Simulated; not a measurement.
# Lattice dynamics of Li2S (P6_3/mmc), part 2 of 3

Aim: the vibrations of Li2S (P6_3/mmc), their spectra, and whether the structure is stable.

DFT LDA, scalar-relativistic, plane waves, PAW.

So far: The starting structure; Bringing the structure to rest. The relaxed cell has a = 3.818, c = 6.942 Å (conventional setting).

## Step 3: Tight relaxation

Phonons need a cell at rest on their own settings, so the relaxation is repeated with tight tolerances on forces and stress, using the mesh and the filling of the phonon run that follows.

input.yaml

```yaml
crystal:
  lattice:
    - [3.8176670262, 0.0, 0.0]
    - [-1.9088335131, 3.3061966279, 0.0]
    - [0.0, 0.0, 6.9415167392]
  atoms:
    - { symbol: Li, position: [0.6666666667, 0.3333333333, 0.0923171811] }
    - { symbol: Li, position: [0.6666666667, 0.3333333333, 0.4076828189] }
    - { symbol: Li, position: [0.3333333333, 0.6666666667, 0.9076828189] }
    - { symbol: Li, position: [0.3333333333, 0.6666666667, 0.5923171811] }
    - { symbol: S, position: [0.3333333333, 0.6666666667, 0.25] }
    - { symbol: S, position: [0.6666666667, 0.3333333333, 0.75] }
kpoints:
  mp_grid: { grid: [6, 6, 4] }
hamiltonian:
  xc: lda
scf:
  occupations: { method: fixed }
output:
  forces: true
  stress: true
  eigenvalues: true
  write_density: true
  write_potential: true
  elf: true
  volumetric_format: npy
relax:
  adjacent_minimum: "off"
  f_tol: 0.001
  max_steps: 60
  cell: { stress_tol: 0.01 }
```

Started as:

```
dft run input.yaml --threads 4 --pin off --max-ram 7168MiB --backend cpu --events-out ev --progress --plain --runs-dir out
```

Numbers of over 12 decimals in the logs are rounded to 6 here.

Log:

```text
[...]
Crystal: 6 atoms, lattice volume = 87.616 Å³
Basis set: ecut = 420 eV, 1727 PW (Γ)
Bands: 18, of which v1, the nominal top of the filled ones, is band 12 counted from 1 (11 counted from 0)
Symmetry: 24 space group operations
[...]
k-points: 21 of 144
[...]
cell:  # Å, volume = 87.5947 Å³
    - [3.816928, 0, 0]
    - [-1.908464, 3.305557, 0]
    - [0, 0, 6.942550]
  atoms:
    - { symbol: Li, position: [0.666667, 0.333333, 0.092327] }
    - { symbol: Li, position: [0.666667, 0.333333, 0.407673] }
    - { symbol: Li, position: [0.333333, 0.666667, 0.907673] }
    - { symbol: Li, position: [0.333333, 0.666667, 0.592327] }
    - { symbol: S, position: [0.333333, 0.666667, 0.250000] }
    - { symbol: S, position: [0.666667, 0.333333, 0.750000] }
[key lines of the parts left out:]
SCF converged after 4 iterations
Free energy (F): -2553.047775 eV
Fermi energy:    2.948695 eV
P = ⅓ Tr σ = -0.0004 GPa (-0.004 kbar)
```

Run time: 4.2 s. Hardware: 4 threads of Arm Neoverse N1, shared host; peak memory 0.36 GiB; 14 s of CPU time.

Little changed from the start: no atom moved by 0.005 Å and no cell edge by 0.1 %.

This step gave:

- pressure: -4.05e-4 GPa
- gap on the k-mesh: 2.765 eV
- direct gap on mesh: 3.554 eV

Valence density in the ac plane at fractional y = 0.333, with atoms of Li and S within 0.2 Å of it. It is the smooth field of the valence electrons, not physical close to the nuclei.

Values in e/Å³, 24 rows by 14 columns, each cell a mean:
```
0.1 0.0 0.0 0.0 0.0 0.1 0.1 0.1 0.2 0.2 0.2 0.1 0.1 0.1
0.1 0.0 0.0 0.0 0.1 0.1 0.1 0.2 0.3 0.3 0.3 0.2 0.2 0.1
0.1 0.1 0.0 0.1 0.1 0.2 0.3 0.5 0.6 0.7 0.7 0.5 0.3 0.2
0.1 0.1 0.1 0.1 0.1 0.2 0.4 0.8 1.0 1.1 1.0 0.9 0.5 0.3
0.2 0.1 0.1 0.1 0.2 0.3 0.6 1.0 1.0 0.8 0.9 1.1 0.8 0.4
0.2 0.1 0.1 0.1 0.2 0.4 0.7 1.1 0.8 0.2 0.5 1.0 0.9 0.5
0.2 0.1 0.1 0.1 0.2 0.3 0.7 1.1 1.0 0.6 0.8 1.1 0.8 0.5
0.2 0.1 0.1 0.1 0.1 0.3 0.5 0.9 1.1 1.1 1.1 1.0 0.6 0.3
0.1 0.1 0.1 0.1 0.1 0.2 0.3 0.5 0.7 0.8 0.8 0.6 0.4 0.2
0.1 0.1 0.0 0.0 0.1 0.1 0.2 0.3 0.4 0.4 0.4 0.3 0.2 0.1
0.1 0.0 0.0 0.0 0.0 0.1 0.1 0.1 0.2 0.2 0.2 0.2 0.1 0.1
0.0 0.0 0.0 0.0 0.0 0.1 0.1 0.1 0.2 0.3 0.2 0.1 0.1 0.1
0.1 0.1 0.1 0.1 0.1 0.1 0.1 0.2 1.0 2.2 1.5 0.4 0.1 0.1
0.1 0.1 0.1 0.1 0.1 0.1 0.1 0.6 3.3 7.0 5.1 1.3 0.1 0.1
0.1 0.1 0.1 0.1 0.1 0.1 0.1 0.5 2.8 6.1 4.4 1.1 0.1 0.1
0.2 0.2 0.2 0.2 0.2 0.1 0.1 0.2 0.6 1.4 1.0 0.3 0.1 0.1
0.2 0.3 0.3 0.3 0.3 0.2 0.1 0.1 0.1 0.1 0.1 0.1 0.1 0.2
0.3 0.3 0.4 0.3 0.3 0.2 0.2 0.1 0.1 0.1 0.1 0.1 0.1 0.2
0.2 0.3 0.3 0.3 0.3 0.2 0.1 0.1 0.1 0.1 0.1 0.1 0.1 0.2
0.2 0.2 0.3 0.2 0.2 0.2 0.1 0.1 0.3 0.7 0.5 0.2 0.1 0.1
0.1 0.2 0.2 0.2 0.1 0.1 0.1 0.4 2.1 4.5 3.2 0.8 0.1 0.1
0.1 0.1 0.1 0.1 0.1 0.1 0.1 0.6 3.5 7.5 5.4 1.4 0.1 0.1
0.1 0.1 0.1 0.1 0.1 0.1 0.1 0.3 1.7 3.7 2.6 0.6 0.1 0.1
0.0 0.0 0.0 0.0 0.0 0.1 0.1 0.1 0.3 0.6 0.4 0.1 0.1 0.1
```
Columns run along a (3.8 Å), rows up along c (6.9 Å). Atoms in or near the plane, at fractional coordinates: Li at (0.67, 0.09), Li at (0.67, 0.41), S at (0.67, 0.75).

ELF in the ac plane at fractional y = 0.333, with atoms of Li and S within 0.2 Å of it. It is the smooth field of the valence electrons, not physical close to the nuclei.

Values in units of 1e-1, 24 rows by 14 columns, each cell a mean:
```
1.1 0.5 0.3 0.4 0.8 1.9 3.0 3.3 3.0 2.7 2.8 3.2 3.3 2.4
2.2 0.7 0.3 0.5 1.5 4.1 6.0 7.1 7.3 7.4 7.3 7.2 6.5 5.0
4.2 1.5 0.5 0.9 3.1 6.3 7.7 8.3 8.5 8.5 8.5 8.4 8.0 7.1
5.6 2.4 0.8 1.5 4.4 7.4 8.3 8.5 8.2 7.8 8.0 8.5 8.5 7.9
6.4 3.2 1.2 2.0 5.3 7.9 8.5 8.0 5.7 3.2 4.4 7.4 8.6 8.3
6.7 3.5 1.3 2.3 5.6 8.0 8.6 7.4 3.2 0.3 1.5 6.2 8.5 8.4
6.5 3.3 1.2 2.1 5.5 8.0 8.6 7.8 4.6 1.7 3.1 6.9 8.5 8.3
6.0 2.7 1.0 1.7 4.8 7.6 8.4 8.5 7.7 6.7 7.2 8.3 8.5 8.1
4.7 1.8 0.6 1.1 3.6 6.7 8.0 8.5 8.5 8.5 8.5 8.5 8.2 7.4
2.8 0.9 0.3 0.5 1.9 4.8 6.7 7.7 8.0 8.1 8.0 7.8 7.2 5.8
1.4 0.5 0.3 0.4 1.0 2.6 4.1 4.9 4.7 4.4 4.5 4.8 4.5 3.3
0.8 0.7 0.7 0.7 0.8 0.9 1.0 0.6 0.6 0.9 0.7 0.6 0.9 1.0
1.3 1.8 2.1 1.9 1.5 0.9 0.4 0.7 3.7 6.3 5.1 1.5 0.2 0.6
3.2 4.3 4.7 4.5 3.7 1.9 0.5 2.5 8.4 9.9 9.5 4.7 0.3 0.9
5.2 6.0 6.3 6.2 5.5 3.4 0.9 1.9 7.6 9.8 9.1 3.8 0.4 2.0
6.6 7.1 7.2 7.1 6.7 5.3 2.4 0.6 2.3 4.8 3.6 0.9 1.2 4.1
7.2 7.5 7.5 7.5 7.3 6.3 4.3 1.2 0.4 0.4 0.4 0.7 2.9 5.7
7.4 7.6 7.7 7.6 7.4 6.7 5.2 2.3 0.8 0.3 0.5 1.5 4.1 6.2
7.3 7.6 7.6 7.6 7.4 6.5 4.7 1.7 0.5 0.3 0.4 1.0 3.4 6.0
6.8 7.2 7.3 7.3 6.9 5.7 3.0 0.6 1.2 2.7 1.9 0.6 1.6 4.7
5.7 6.4 6.6 6.5 6.0 4.0 1.3 1.4 6.2 9.1 7.9 2.8 0.5 2.6
3.9 5.0 5.3 5.2 4.4 2.3 0.6 2.5 8.4 9.7 9.5 4.8 0.3 1.2
1.7 2.5 2.8 2.7 2.1 1.0 0.3 1.3 5.7 8.2 7.2 2.6 0.2 0.6
0.9 1.0 1.0 1.0 0.9 0.8 0.6 0.4 1.0 2.0 1.5 0.5 0.4 0.7
```
Columns run along a (3.8 Å), rows up along c (6.9 Å). Atoms in or near the plane, at fractional coordinates: Li at (0.67, 0.09), Li at (0.67, 0.41), S at (0.67, 0.75).

Electrostatic potential energy in the ac plane at fractional y = 0.333, with atoms of Li and S within 0.2 Å of it. With pseudopotentials it is smooth inside the atoms' cores, unlike the true potential.

Values in eV, 24 rows by 14 columns, each cell a mean:
```
  5   5   5   5   5   5   5   4   3   2   3   4   5   5
  6   5   5   5   5   6   6   5   4   3   3   4   5   6
  6   5   5   5   6   6   5   1  -3  -6  -5   0   4   6
  6   6   6   6   6   5   2  -9 -21 -27 -25 -14  -1   4
  6   7   7   7   6   4  -3 -24 -32 -31 -32 -29 -10   2
  6   7   7   7   7   3  -7 -30 -31 -24 -28 -32 -16   0
  6   7   7   7   6   4  -5 -27 -32 -28 -31 -31 -12   1
  6   6   6   6   6   5   1 -14 -27 -31 -29 -20  -3   4
  6   6   5   5   6   6   4  -1  -8 -13 -10  -3   3   5
  6   5   5   5   5   6   6   4   3   2   2   4   5   6
  5   5   5   5   5   6   5   4   3   3   3   4   5   6
  5   6   5   5   5   5   4   2  -2  -6  -4   0   3   5
  6   6   6   6   6   5   3  -4 -14 -20 -17  -8   1   4
  6   7   7   7   6   5   2 -11 -24 -32 -28 -16  -1   4
  6   7   7   7   6   5   3 -10 -22 -30 -27 -15  -1   4
  6   6   6   6   6   6   4  -2 -11 -17 -14  -5   3   5
  6   5   4   5   5   6   5   3   0  -3  -2   2   4   6
  6   4   4   4   5   6   6   4   3   2   2   4   5   6
  6   5   4   4   5   6   5   3   2   0   1   3   5   6
  6   6   5   6   6   6   4   0  -7 -12 -10  -2   3   5
  6   7   7   7   6   5   3  -8 -20 -27 -24 -12   0   4
  6   7   7   7   6   5   2 -11 -25 -33 -29 -16  -1   4
  6   6   6   6   6   5   3  -7 -18 -25 -22 -11   0   4
  5   6   6   6   6   5   4   0  -6 -11  -9  -2   3   4
```
Columns run along a (3.8 Å; values clipped at the 3rd and 97th percentile), rows up along c (6.9 Å). Atoms in or near the plane, at fractional coordinates: Li at (0.67, 0.09), Li at (0.67, 0.41), S at (0.67, 0.75).

The largest force component left is 0.53 meV/Å and the pressure is 0.000 GPa, within the tolerances set. The cell now holds 14.60 Å³/atom.

[end of part 2 of 3]

[Logs are printed without paths, hosts, clocks, repeated set-up lines and the standing remarks that a program may print on its own settings, such as how far it seeks lower states.]

[Hosts, paths, dates, database ids (printed as entryN), source tags and the programs' standing remarks are cut or masked in the printed files.]
